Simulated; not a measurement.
**The hydrogen interstitial H_i (bond centre, by O) in LaOF (P4/nmm) at charge +1**

How does the lattice of LaOF (P4/nmm) respond to H_i (bond centre, by O) at charge +1, and which states lie at the filling edge? The model is a cell of 96 host atoms with 1 H put in.

Calculated with an electronic-structure code; plane-wave PAW DFT, LDA; relaxation and single points of a defect supercell at fixed charge in a uniform background.

### Step 1. The starting structure

The cell holds 97 atoms: 32 La, 32 O, 32 F and 1 H. Cell: a = 11.317 Å, b = 11.317 Å, c = 11.424 Å, α = 90.0°, β = 90.0°, γ = 90.0°. It derives from LaOF (space group P4/nmm). Nearest the centre at fractional (0.438, 0.562, 0.304): H97 at 0.00 Å, O77 at 1.17 Å, La26 at 1.18 Å, O32 at 2.32 Å, O79 at 2.32 Å, F95 at 2.45 Å, La4 at 2.91 Å, La75 at 2.91 Å. The cell carries charge +1.

The host's dielectric constants go in as inputs: (3.78, 3.78, 3.33) for the electrons alone, (17.99, 17.99, 12.96) with the ions, computed on the host (DFPT, PBEsol, on the r2SCAN cell), and a cell off the functional's own equilibrium shifts the ionic part.

The cell's shortest repeat is 11.3 Å.

### Step 2. Geometry, LDA

Each atom starts 0.08 Å or so off its site in a random direction: a symmetric start keeps its symmetry, and would miss off-centre moves and Jahn–Teller distortions. Forces are taken at the zone centre alone. The cell holds 1 electron fewer than the neutral one, with a uniform background that keeps it neutral on the whole.

The input, qp1.relax_smeared/input.yaml:

```yaml
crystal:
  lattice:
    - [4.00119479, 4.00119479, 0.0]
    - [-4.00119479, 4.00119479, 0.0]
    - [0.0, 0.0, 5.71217699]
  atoms:
    - { symbol: La, position: [0.25, 0.75, 0.71800177] }
    - { symbol: La, position: [0.75, 0.25, 0.71800177] }
    - { symbol: La, position: [0.25, 0.25, 0.28199823] }
    - { symbol: La, position: [0.75, 0.75, 0.28199823] }
    - { symbol: O, position: [0.0, 0.0, 0.5] }
    - { symbol: O, position: [0.5, 0.5, 0.5] }
    - { symbol: O, position: [0.0, 0.5, 0.5] }
    - { symbol: O, position: [0.5, 0.0, 0.5] }
    - { symbol: F, position: [0.0, 0.5, 0.0] }
    - { symbol: F, position: [0.5, 0.0, 0.0] }
    - { symbol: F, position: [0.0, 0.0, 0.0] }
    - { symbol: F, position: [0.5, 0.5, 0.0] }
  supercell: [2, 2, 2]
  defects:
    - { interstitial: { symbol: H, position: [0.4375, 0.5625, 0.303926] } }
total_charge: 1
basis:
  ecutwfc: 420
  xc_grid: 2
hamiltonian:
  xc: lda
kpoints:
  mp_grid: { grid: [1, 1, 1] }
scf:
  occupations: { method: fermi_dirac, width: 0.01 }
  max_iter: 80
output:
  forces: true
  charged_corrections:
    epsilon: [3.78, 3.78, 3.33]
    static_epsilon: [17.99, 17.99, 12.96]
relax:
  f_tol: 0.01
  max_steps: 80
  random_displacement: { amplitude: 0.08, seed: 7 }
checkpoint:
  write: "../qp1.relax_smeared.run"
  compress: false
  write_wavefunctions: true
  write_every: 100000
```

The run is started by

```console
> dft run input.yaml --threads 4 --pin off --max-ram 7536MiB --backend cpu --events-out ev --progress --plain --runs-dir out
```

Numbers of over 12 decimals in the logs are rounded to 6 here.

The program printed:

```text
[... repeated set-up lines and file paths are left out, and long positions are rounded to six places ...]
Engine: dft, x86_64-unknown-linux-gnu
Pseudopotentials: kind: paw
Pseudopotential: La, paw, valence charge 11, recommended cutoff 420 eV (normal), La.paw
Pseudopotential: O, paw, valence charge 6, recommended cutoff 420 eV (normal), O.paw
Pseudopotential: F, paw, valence charge 7, recommended cutoff 420 eV (normal), F.paw
Pseudopotential: H, paw, valence charge 1, recommended cutoff 420 eV (normal), H.paw
Functional definition: SPW92
  exchange = slater_x
  correlation = pw_c
Crystal: 97 atoms, lattice volume = 1463.191 Å³
Basis set: ecut = 420 eV, 28555 PW (Γ), exchange–correlation on 160×160×160 points (8 copies of the dense FFT grid, shifted against one another)
Bands: 481, of which v1, the nominal top of the filled ones, is band 384 counted from 1 (383 counted from 0)
Symmetry: 1 space group operations
k-points: 1
Non-local potential: La, projectors of the file, l = 0: 3, l = 1: 2, l = 2: 2, l = 3: 3
Non-local potential: O, projectors of the file, l = 0: 2, l = 1: 2, l = 2: 1
Non-local potential: F, projectors of the file, l = 0: 2, l = 1: 2, l = 2: 1
Non-local potential: H, projectors of the file, l = 0: 2, l = 1: 1
PAW form: soft (Blöchl's): semilocal exchange-correlation on the pseudo side does not see the compensation charge
PAW frozen core: La, regenerated for the run's functional, and the local potential with it (the file was generated under x = pbe(κ = 0.804, μ = 0.219515), c = pbe(β = 0.066725))
PAW frozen core: O, regenerated for the run's functional, and the local potential with it (the file was generated under x = pbe(κ = 0.804, μ = 0.219515), c = pbe(β = 0.066725))
PAW frozen core: F, regenerated for the run's functional, and the local potential with it (the file was generated under x = pbe(κ = 0.804, μ = 0.219515), c = pbe(β = 0.066725))
PAW one-centre angular grid: La, 590 points (default); XC on 64 Gauss nodes
PAW one-centre angular grid: O, 110 points (default); XC on 64 Gauss nodes
PAW one-centre angular grid: F, 110 points (default); XC on 64 Gauss nodes
PAW one-centre angular grid: H, 110 points (default); XC on 64 Gauss nodes
Initial density: superposition of atomic densities (neutral atoms scaled as one to the charged cell's electrons: chi_scale 0, normalization atom), corrected by the library's trained network
Initial wavefunctions: pseudopotential atomic-orbital guess
Functional: x = slater, c = lda
SCF iter   1: F=—  HF=-237826.017187 eV  |F-HF|=—  |Δ(HF+E_count)|=         —  Δρ=1.73e-2  dr2=5.17e0  ethr=1.77e-3  ⟨swp⟩=6.0  Hψ=1965  notcnv=0  defer=78
preconditioner: auto → Resta (q_TF=auto, 2.450 Å⁻¹)  ε∞=4.8  [insulator: Δε(μ)=2.210 eV  Ē_g=13.140 eV  σ=0.010 eV  W_gap=1.00  n_scr=364 (ndim 8)  ℏωp=25.8 eV  f_vac=0.069  D(μ)=0.00/eV (n_scr^D=0)  ε∞_Penn≈4.8]
SCF iter   2: F=—  HF=-237824.966321 eV  |F-HF|=—  |Δ(HF+E_count)|=    1.05e0  Δρ=7.28e-3  dr2=7.42e-1  ethr=6.73e-4  ⟨swp⟩=4.0  Hψ=914  notcnv=0  defer=93
SCF iter   3: F=—  HF=-237824.809089 eV  |F-HF|=—  |Δ(HF+E_count)|=   1.57e-1  Δρ=2.71e-3  dr2=2.62e-1  ethr=9.67e-5  ⟨swp⟩=5.0  Hψ=721  notcnv=0  defer=93
SCF iter   4: F=—  HF=-237824.743871 eV  |F-HF|=—  |Δ(HF+E_count)|=   6.52e-2  Δρ=2.08e-3  dr2=7.22e-2  ethr=3.41e-5  ⟨swp⟩=4.0  Hψ=783  notcnv=0  defer=93
SCF iter   5: F=—  HF=-237824.723082 eV  |F-HF|=—  |Δ(HF+E_count)|=   2.08e-2  Δρ=3.95e-4  dr2=6.04e-3  ethr=9.40e-6  ⟨swp⟩=4.0  Hψ=949  notcnv=0  defer=93
SCF iter   6: F=—  HF=-237824.721585 eV  |F-HF|=—  |Δ(HF+E_count)|=   1.50e-3  Δρ=2.02e-4  dr2=7.98e-4  ethr=7.87e-7  ⟨swp⟩=3.0  Hψ=780  notcnv=0  defer=93
SCF iter   7: F=—  HF=-237824.719824 eV  |F-HF|=—  |Δ(HF+E_count)|=   1.76e-3  Δρ=1.17e-4  dr2=1.80e-4  ethr=1.04e-7  ⟨swp⟩=2.0  Hψ=712  notcnv=0  defer=93
SCF iter   8: F=—  HF=-237824.719806 eV  |F-HF|=—  |Δ(HF+E_count)|=   1.79e-5  Δρ=2.76e-5  dr2=1.31e-5  ethr=2.34e-8  ⟨swp⟩=2.0  Hψ=776  notcnv=0  defer=93
SCF iter   9: F=-237824.719808 eV  HF=-237824.719808 eV  |F-HF|=2.09e-8  |Δ(HF+E_count)|=   1.82e-6  Δρ=1.05e-5  dr2=1.68e-6  ethr=3.26e-10  ⟨swp⟩=5.0  Hψ=1627  notcnv=0
SCF 1 converged in 9 iterations: F = -237824.719808 eV  dr2 = 1.68e-6
  greatest PAW one-centre occupation: 0.974 electrons in one spin orbital (limit 2), on the La atom at site 72 (counted from 0), in its partial waves of l = 0
relax step   1: F+E_penalty+E_count = -237824.71980787 eV  Δ(F+E_penalty+E_count) = +0.000e0 eV  max|allowed force component| = 2.936e1 eV/Å  Δτ_max = 0.0000 Å  (9 SCF iters, dr2 threshold 2.50e-6 eV, accepted)
[... the SCF cycles and remarks between the steps are left out from here to the last step ...]
relax step   2: F+E_penalty+E_count = -237832.84229163 eV  Δ(F+E_penalty+E_count) = -8.122e0 eV  max|allowed force component| = 1.003e1 eV/Å  Δτ_max = 0.1932 Å  (6 SCF iters, dr2 threshold 1.00e-4 eV, accepted)
relax step   3: F+E_penalty+E_count = -237835.67043386 eV  Δ(F+E_penalty+E_count) = -2.828e0 eV  max|allowed force component| = 3.203e0 eV/Å  Δτ_max = 0.1948 Å  (7 SCF iters, dr2 threshold 1.00e-4 eV, accepted)
relax step   4: F+E_penalty+E_count = -237836.39768601 eV  Δ(F+E_penalty+E_count) = -7.273e-1 eV  max|allowed force component| = 1.410e0 eV/Å  Δτ_max = 0.1601 Å  (6 SCF iters, dr2 threshold 1.00e-4 eV, accepted)
relax step   5: F+E_penalty+E_count = -237836.61277333 eV  Δ(F+E_penalty+E_count) = -2.151e-1 eV  max|allowed force component| = 4.502e-1 eV/Å  Δτ_max = 0.2000 Å  (6 SCF iters, dr2 threshold 1.00e-4 eV, accepted)
relax step   6: F+E_penalty+E_count = -237836.73973865 eV  Δ(F+E_penalty+E_count) = -1.270e-1 eV  max|allowed force component| = 9.203e-1 eV/Å  Δτ_max = 0.2000 Å  (6 SCF iters, dr2 threshold 2.06e-5 eV, accepted)
relax step   7: F+E_penalty+E_count = -237836.84570940 eV  Δ(F+E_penalty+E_count) = -1.060e-1 eV  max|allowed force component| = 1.281e0 eV/Å  Δτ_max = 0.1953 Å  (5 SCF iters, dr2 threshold 8.63e-5 eV, accepted)
relax step   8: F+E_penalty+E_count = -237837.03732750 eV  Δ(F+E_penalty+E_count) = -1.916e-1 eV  max|allowed force component| = 7.747e-1 eV/Å  Δτ_max = 0.2000 Å  (6 SCF iters, dr2 threshold 1.00e-4 eV, accepted)
relax step   9: F+E_penalty+E_count = -237837.09830275 eV  Δ(F+E_penalty+E_count) = -6.098e-2 eV  max|allowed force component| = 5.642e-1 eV/Å  Δτ_max = 0.1311 Å  (6 SCF iters, dr2 threshold 1.00e-4 eV, accepted)
relax step  10: F+E_penalty+E_count = -237837.08445190 eV  Δ(F+E_penalty+E_count) = +1.385e-2 eV  max|allowed force component| = 1.074e0 eV/Å  Δτ_max = 0.1575 Å  (5 SCF iters, dr2 threshold 1.00e-4 eV, rejected (line search))
relax step  11: F+E_penalty+E_count = -237837.12869869 eV  Δ(F+E_penalty+E_count) = -3.040e-2 eV  max|allowed force component| = 3.111e-1 eV/Å  Δτ_max = 0.0764 Å  (8 SCF iters, accepted)
relax step  12: F+E_penalty+E_count = -237837.14566783 eV  Δ(F+E_penalty+E_count) = -1.697e-2 eV  max|allowed force component| = 2.197e-1 eV/Å  Δτ_max = 0.1000 Å  (5 SCF iters, dr2 threshold 2.94e-5 eV, accepted)
relax step  13: F+E_penalty+E_count = -237837.17235205 eV  Δ(F+E_penalty+E_count) = -2.668e-2 eV  max|allowed force component| = 1.416e-1 eV/Å  Δτ_max = 0.1430 Å  (6 SCF iters, dr2 threshold 1.47e-5 eV, accepted)
relax step  14: F+E_penalty+E_count = -237837.19579887 eV  Δ(F+E_penalty+E_count) = -2.345e-2 eV  max|allowed force component| = 1.560e-1 eV/Å  Δτ_max = 0.1952 Å  (6 SCF iters, dr2 threshold 8.32e-6 eV, accepted)
relax step  15: F+E_penalty+E_count = -237837.20501140 eV  Δ(F+E_penalty+E_count) = -9.213e-3 eV  max|allowed force component| = 2.471e-2 eV/Å  Δτ_max = 0.0679 Å  (5 SCF iters, dr2 threshold 1.01e-5 eV, accepted)
relax step  16: F+E_penalty+E_count = -237837.20540913 eV  Δ(F+E_penalty+E_count) = -3.977e-4 eV  max|allowed force component| = 1.230e-2 eV/Å  Δτ_max = 0.0123 Å  (7 SCF iters, accepted)
SCF iter   1: F=—  HF=-237837.207144 eV  |F-HF|=—  |Δ(HF+E_count)|=         —  Δρ=8.97e-5  dr2=7.24e-5  ethr=7.64e-8  ⟨swp⟩=5.0  Hψ=1301  notcnv=0  defer=89
SCF iter   2: F=—  HF=-237837.205474 eV  |F-HF|=—  |Δ(HF+E_count)|=   1.67e-3  Δρ=4.39e-5  dr2=1.71e-5  ethr=9.43e-9  ⟨swp⟩=2.0  Hψ=873  notcnv=0  defer=89
SCF iter   3: F=—  HF=-237837.205470 eV  |F-HF|=—  |Δ(HF+E_count)|=   4.23e-6  Δρ=2.31e-5  dr2=6.59e-6  ethr=2.23e-9  ⟨swp⟩=2.0  Hψ=736  notcnv=0  defer=89
SCF iter   4: F=—  HF=-237837.205468 eV  |F-HF|=—  |Δ(HF+E_count)|=   1.44e-6  Δρ=4.36e-6  dr2=2.47e-7  ethr=8.58e-10  ⟨swp⟩=2.0  Hψ=710  notcnv=0  defer=89
SCF iter   5: F=-237837.205468 eV  HF=-237837.205468 eV  |F-HF|=1.76e-8  |Δ(HF+E_count)|=   5.27e-8  Δρ=1.35e-6  dr2=2.65e-8  ethr=1.30e-11  ⟨swp⟩=4.0  Hψ=1573  notcnv=0
SCF 17 converged in 5 iterations: F = -237837.205468 eV  dr2 = 2.65e-8
relax step  17: F+E_penalty+E_count = -237837.20546822 eV  Δ(F+E_penalty+E_count) = -5.909e-5 eV  max|allowed force component| = 1.944e-3 eV/Å  Δτ_max = 0.0028 Å  (5 SCF iters, accepted)
NSCF: frozen V_eff on 1 k-points
the band table was solved once a step of the walk had ended and its energy, with any forces and stress, was formed, with the checks that follow a solve (2402 applications of the Hamiltonian). They found nothing against the state; [...]
SCF converged after 5 iterations
Free energy (F): -237837.205468 eV
Harris-Foulkes:  -237837.205468 eV  (|F-HF|=1.76e-8)
Internal energy: -237837.205468 eV  (E = F + TS)
E sigma→0 (E₀):  -237837.205468 eV
Fermi energy:    10.750281 eV
--- Per-component energies (eV) ---
  E_band       = -1195.726420
  E_kinetic    = 18398.748797
  E_local      = -38297.460044  (includes V_loc(G=0)·N_el)
  E_nonlocal   = 7227.626349
  E_hartree    = 13996.515655
  E_xc         = -9308.139933
  E_vxc        = -11015.820778  (∫ρ·V_xc dr)
  E_paw        = -178539.367797  (= ΣΔE_a)
  E_vpaw       = -5501.989864  (= ΣTr[D̂ρ^β])
  E_aug_tail   = 0.142446  (compensation charges beyond the density's cutoff)
  E_ewald      = -51332.323406
  E_core_change = 17.052465  (= ΣΔE_core)
  E_smearing   = -0.000000  (= −TS)
  E_closure    = 0.000000  (closes the sum)
  E_deformation_potential = 19.338451  (in the stress; not in F)
  Σ components = -237837.205468   (vs F -237837.205468, Δ=0.00e0)
--- Forces (eV/Å), atoms counted from 1 ---
  atom   1  La    -0.00024310    -0.00110409     0.00074830
  atom   2  La     0.00019779    -0.00109466     0.00040030
  [... 1 atom left out ...]
  atom   4  La    -0.00047179    -0.00090366    -0.00045014
  [... 21 atoms left out ...]
  atom  26  La     0.00072910     0.00142439    -0.00156933
  [... 3 atoms left out ...]
  atom  30  O      0.00045698    -0.00001125     0.00015533
  [... 1 atom left out ...]
  atom  32  O      0.00056492     0.00009301    -0.00033539
  [... 16 atoms left out ...]
  atom  49  La     0.00133100     0.00053262     0.00100989
  [... 25 atoms left out ...]
  atom  75  La    -0.00097577     0.00004531     0.00020306
  [... 1 atom left out ...]
  atom  77  O      0.00115864    -0.00194402    -0.00001026
  [... 1 atom left out ...]
  atom  79  O      0.00006577    -0.00018460     0.00000059
  [... 15 atoms left out ...]
  atom  95  F      0.00009375    -0.00018287    -0.00011753
  [... 1 atom left out ...]
  atom  97  H     -0.00092357     0.00067559    -0.00012472
  max |Σ_I F_I| component: 3.74e-5 eV/Å
--- Charged-cell corrections in eV (Makov–Payne, q = +1.000 e, ε = [17.990, 17.990, 12.960]) ---
  F (periodic)     = -237837.205468  (uncorrected; the corrections below are reported, never added to it)
  E_corr1          = +0.110415  (monopole, q²α_M/2ε̄L, of the cell on which ε is isotropic)
  F Makov-Payne    = -237837.095053  (F + E_corr1; no measured alignment; for a localised charge, not one spread in a band: unchecked)
  no potential alignment in this run, which stands beside a crystal: run the host's input off dft write-host-input, and read the two finished runs by dft place-levels (neither reads a slab, a wire or a sheet, whose cell leaves a vacuum)
--- Band table (eV) ---
  k-point 0: bands = ["-21.2400", "-21.1925", "-21.0789", "-21.0226", [... 473 left out ...] "14.0305", "14.0337", "14.0362", "14.0373"]
--- Relaxed structure (17 steps of the walk, 16 accepted, 0 SCFs on fresh bases) ---
  F+E_penalty+E_count = -237837.20546822 eV   max|allowed force component| = 1.944e-3 eV/Å
  atoms:
    - { symbol: La, position: [0.122606, 0.371777, 0.360550] }
    - { symbol: La, position: [0.374896, 0.123602, 0.359602] }
    [... 1 atom left out ...]
    - { symbol: La, position: [0.371536, 0.373764, 0.140665] }
    [... 21 atoms left out ...]
    - { symbol: La, position: [0.356432, 0.627128, 0.375052] }
    [... 3 atoms left out ...]
    - { symbol: O, position: [0.248175, 0.749406, 0.255883] }
    [... 1 atom left out ...]
    - { symbol: O, position: [0.249829, 0.499556, 0.255180] }
    [... 16 atoms left out ...]
    - { symbol: La, position: [0.627617, 0.373764, 0.360403] }
    [... 25 atoms left out ...]
    - { symbol: La, position: [0.642707, 0.627123, 0.126025] }
    [... 1 atom left out ...]
    - { symbol: O, position: [0.499585, 0.508651, 0.250545] }
    [... 1 atom left out ...]
    - { symbol: O, position: [0.499576, 0.730956, 0.250540] }
    [... 15 atoms left out ...]
    - { symbol: F, position: [0.495493, 0.499412, 0.498640] }
    [... 1 atom left out ...]
    - { symbol: H, position: [0.499589, 0.601024, 0.250558] }
```

Elapsed: 2.9 min, on 4 threads of Intel Xeon Platinum 8488C (Sapphire Rapids), shared host; peak memory 2.4 GiB.

The steps of the relaxation:

```tsv
step	energy less that of the first step (eV)	largest force component (eV/Å)
1	0.0000	29.3559
2	-8.1225	10.0275
3	-10.9506	3.2027
4	-11.6779	1.4104
5	-11.8930	0.4502
6	-12.0199	0.9203
7	-12.1259	1.2807
8	-12.3175	0.7747
9	-12.3785	0.5642
10	-12.3646	1.0743
11	-12.4089	0.3111
12	-12.4259	0.2197
13	-12.4525	0.1416
14	-12.4760	0.1560
15	-12.4852	0.0247
16	-12.4856	0.0123
17	-12.4857	0.0019
```

Relaxation step 10 was tried and not accepted.

The atoms that moved most (Å, from the sites as typed, ahead of the random displacement, the mean shift of all atoms taken out):

```tsv
atom	dx	dy	dz	length
H97	0.182	0.808	-0.609	1.029
La26	-0.172	-0.128	0.184	0.283
La75	0.118	0.162	-0.171	0.263
O79	0.142	-0.153	0.006	0.209
O77	-0.079	0.069	0.006	0.105
F48	-0.074	-0.033	0.055	0.098
F46	-0.037	-0.062	0.051	0.088
F84	0.023	0.063	-0.042	0.079
```

The largest force component ends at 0.0019 eV/Å, within the tolerance of 0.01 eV/Å. The energy fell by 12.49 eV, counted from the randomly displaced start.

Neighbours of H97 at the end:

```tsv
atom	distance (Å)
O77	1.045
O79	1.470
La75	2.176
La26	2.176
O80	3.051
O32	3.051
F95	3.059
F83	3.059
```

[end of part 1 of 2]

[Logs are printed without paths, hosts, clocks, repeated set-up lines and the standing remarks that a program may print on its own settings, such as how far it seeks lower states.]

[Hosts, paths, dates, database ids (printed as entryN), source tags and the programs' standing remarks are cut or masked in the printed files.]

[A defect's name tells the site on which it was built; relaxed atoms can leave that site.]

[For some hosts the program warned that the k-mesh of the response run may be too coarse for force constants and the static dielectric constant; such warnings are not shown here.]
